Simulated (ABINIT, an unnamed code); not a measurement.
# A GW run on InP (F-43m) in ABINIT, with inputs changed, part 2 of 2

What do changed inputs do to GW on InP (F-43m)?

ABINIT 10.8.3.22 (patched build); PBE and many-body steps on it, plane waves. Known limits of the many-body steps: not at the basis limit; exchange with frozen shells missing; mesh may overstate the screening; no spin-orbit coupling; coarse k mesh.

So far. Step 2 (Screening, 4×4×4 mesh, 42 bands, screening to 114.3 eV): Local fields lower ε∞ by 6 %. On a Γ-centred mesh this coarse the value itself is usually too large, while a short band sum pulls it down. Step 3 (Base): The gap on the mesh goes from 0.71 eV to 1.02 eV, a correction of +0.31 eV.

The database entry behind the starting cell differs from later determinations by our own check (0.1 to 0.3 % short, probably kX units), so it need not match the best structure at ambient conditions.

## Step 5: Another k mesh than the file's

Level of this step: G0W0 on PBE, plane waves, norm-conserving pseudopotentials (ABINIT).

File run.abi:

```
acell 3*1.0 Angstrom
rprim 
  -0.000000000000 2.930500000000 2.930500000000
  2.930500000000 -0.000000000000 2.930500000000
  2.930500000000 2.930500000000 -0.000000000000
ntypat 2
znucl 49 15
natom 2
typat 1 2
xred 
  0.000000000000 0.000000000000 0.000000000000
  0.250000000000 0.250000000000 0.250000000000
pp_dirpath "pseudos"
pseudos "In.upf, P.upf"
ecut 31
ngkpt 5 5 5
nshiftk 1
shiftk 0 0 0
kptopt 1
chksymbreak 0
istwfk *1
occopt 1
irdwfk 1
optdriver 4
nband 42
gwcalctyp 0
ecutsigx 31
symsigma 1
nkptgw 1
kptgw 
  0.0000000000 0.0000000000 0.0000000000
bdgw 
  7 13
ecuteps 4.2
irdscr 1
ppmodel 1
indata_prefix "in"
outdata_prefix "out"
tmpdata_prefix "tmp"
```

Run with:

```console
$ abinit run.abi > log
```

The program printed:

```text
.Version 10.8.3.22 of ABINIT. v10.8.2 released Aug 2026.

 Symmetries : space group F-4 3 m (#216); Bravais cF (face-center cubic)
================================================================================
 Values of the parameters that define the memory need of the present run
     intxc =       0    ionmov =       0      iscf =       7    lmnmax =       6
     lnmax =       6     mgfft =      40  mpssoang =       3    mqgrid =    3001
     natom =       2  nloc_mem =       1    nspden =       1   nspinor =       1
    nsppol =       1      nsym =      24    n1xccc =    2501    ntypat =       2
    occopt =       1   xclevel =       2
-    mband =          42        mffmem =           1         mkmem =          10
       mpw =        2818          nfft =       64000          nkpt =          10
================================================================================
  Rough estimation (10% accuracy) of disk space for files :
================================================================================

--------------------------------------------------------------------------------
------------- Echo of variables that govern the present computation ------------
--------------------------------------------------------------------------------
 -outvars: echo values of preprocessed input variables --------
            acell      1.8897261259E+00  1.8897261259E+00  1.8897261259E+00 Bohr

             bdgw           7      13
      chksymbreak           0
             ecut      3.10000000E+01 Hartree
          ecuteps      4.20000000E+00 Hartree
         ecutsigx      3.10000000E+01 Hartree
          ecutwfn      3.10000000E+01 Hartree
-          fftalg         112
           irdscr           1
           irdwfk           1

              ixc     -101130
[...]
SIGMA: Calculation of the GW corrections

 Based on a program developped by R.W. Godby, V. Olevano, G. Onida, and L. Reining.
 Incorporated in ABINIT by V. Olevano, G.-M. Rignanese, and M. Torrent.
.Using double precision arithmetic ; gwpc =  8

 Real(R)+Recip(G) space primitive vectors, cartesian coordinates (Bohr,Bohr^-1):
 R(1)=  0.0000000  5.5378424  5.5378424  G(1)= -0.0902879  0.0902879  0.0902879
 R(2)=  5.5378424  0.0000000  5.5378424  G(2)=  0.0902879 -0.0902879  0.0902879
 R(3)=  5.5378424  5.5378424  0.0000000  G(3)=  0.0902879  0.0902879 -0.0902879
 Unit cell volume ucvol=  3.3966576E+02 bohr^3
 Angles (23,13,12)=  6.00000000E+01  6.00000000E+01  6.00000000E+01 degrees

--- Pseudopotential description ------------------------------------------------
- In Generated using ONCVPSP code by D. R. Hamann
- 49.00000  13.00000  171031                  znucl, zion, pspdat
12 -101130 2 -1 1964                          pspcod,pspxc,lmax,lloc,mmax
     nproj     2     2     2
  pspatm : epsatm=   25.32675051
         --- l  ekb(1:nproj) -->
[...]
pspatm: atomic psp has been read  and splines computed

- P Generated using ONCVPSP code by D. R. Hamann
- 15.00000   5.00000  171031                  znucl, zion, pspdat
12 -101130 2 -1 1298                          pspcod,pspxc,lmax,lloc,mmax
     nproj     2     2     2
  pspatm : epsatm=    8.05910421
         --- l  ekb(1:nproj) -->
[...]
1    3.369366    0.884600
             2   -3.154982   -0.827415
 pspatm: atomic psp has been read  and splines computed

   6.00945385E+02                                ecore*ucvol(ha*bohr**3)
--------------------------------------------------------------------------------

--- !ERROR
message: |
    Cannot continue, basic dimensions/parameters reported in the header do not agree with input file.
    Check consistency between the content of the WFK external file and the input file.

--- from the log ---
Cannot continue, basic dimensions/parameters reported in the header do not agree with input file.
    Check consistency between the content of the WFK external file and the input file.
```

The run stopped with an error.

The program's words: Cannot continue, basic dimensions/parameters reported in the header do not agree with input file. Check consistency between the content of the WFK external file and the input file.

The fault put into this input: another k mesh than the file's.

## Step 6: Side by side

| run | mesh | bands | screening cutoff (eV) | DFT gap (eV) | gap on the mesh (eV) | direct (eV) | ε∞ used |
| --- | --- | --- | --- | --- | --- | --- | --- |
| base | 4×4×4 | 42 | 114.3 | 0.709 | 1.021 | 1.021 | 42.98 |
| smaller part of the screening matrix | 4×4×4 | 42 | 29.9 | 0.709 | 0.855 | 0.855 | 42.98 |

## Step 7: Results

* base: 1.021 eV
* smaller part of the screening matrix: 0.855 eV
* known limits: not at the basis limit; exchange with frozen shells missing; mesh may overstate the screening; no spin-orbit coupling; coarse k mesh

Smaller part of the screening matrix: −0.166 eV against base (keys changed: ecuteps). Bands and cutoff are finite, so the gap is not at the basis limit. The miss can reach some tenths of an eV and take either sign; the mesh is an error of its own. In the G0W0 runs levels were corrected at 1 k point alone, so a gap called «on the mesh» is the least over those, and an edge elsewhere would be missed. The 4×4×4 mesh is coarse for this cell, which bears on the long-range parts of exchange and screening. The norm-conserving file of at least one element keeps a d shell over frozen s and p shells of the same row. Exchange with those shells is missing from the self-energy, an error of 0.3 to 0.9 eV in cases checked, whose sign depends on which edge lies on those atoms. For the PBE start: The RPA ε∞ on this mesh reaches over 25; with a narrow direct gap a coarse mesh can overstate it, and the correction is then too small. The many-body steps are scalar-relativistic: spin-orbit coupling is not in them.

[Paths, hosts, dates, memory and timing lines, banners, echoed tables and standing remarks are left out of the program output.]

[Logs are printed without paths, hosts, clocks, repeated set-up lines and the standing remarks that a program may print on its own settings, such as how far it seeks lower states.]

[Runs of the session that timed out or met a known fault of the program may be left out.]

[Hosts, paths, dates, database ids (printed as entryN), source tags and the programs' standing remarks are cut or masked in the printed files.]

[G0W0 gaps are taken among the corrected bands and points alone; a level outside them can change the order at an edge.]

[Where the unnamed code stands beside ABINIT at settings called matched, ABINIT's density can come from a denser mesh and the files from another edition; pairs whose starting gaps differed by over 0.03 eV were left out, so agreement reads better than it is.]
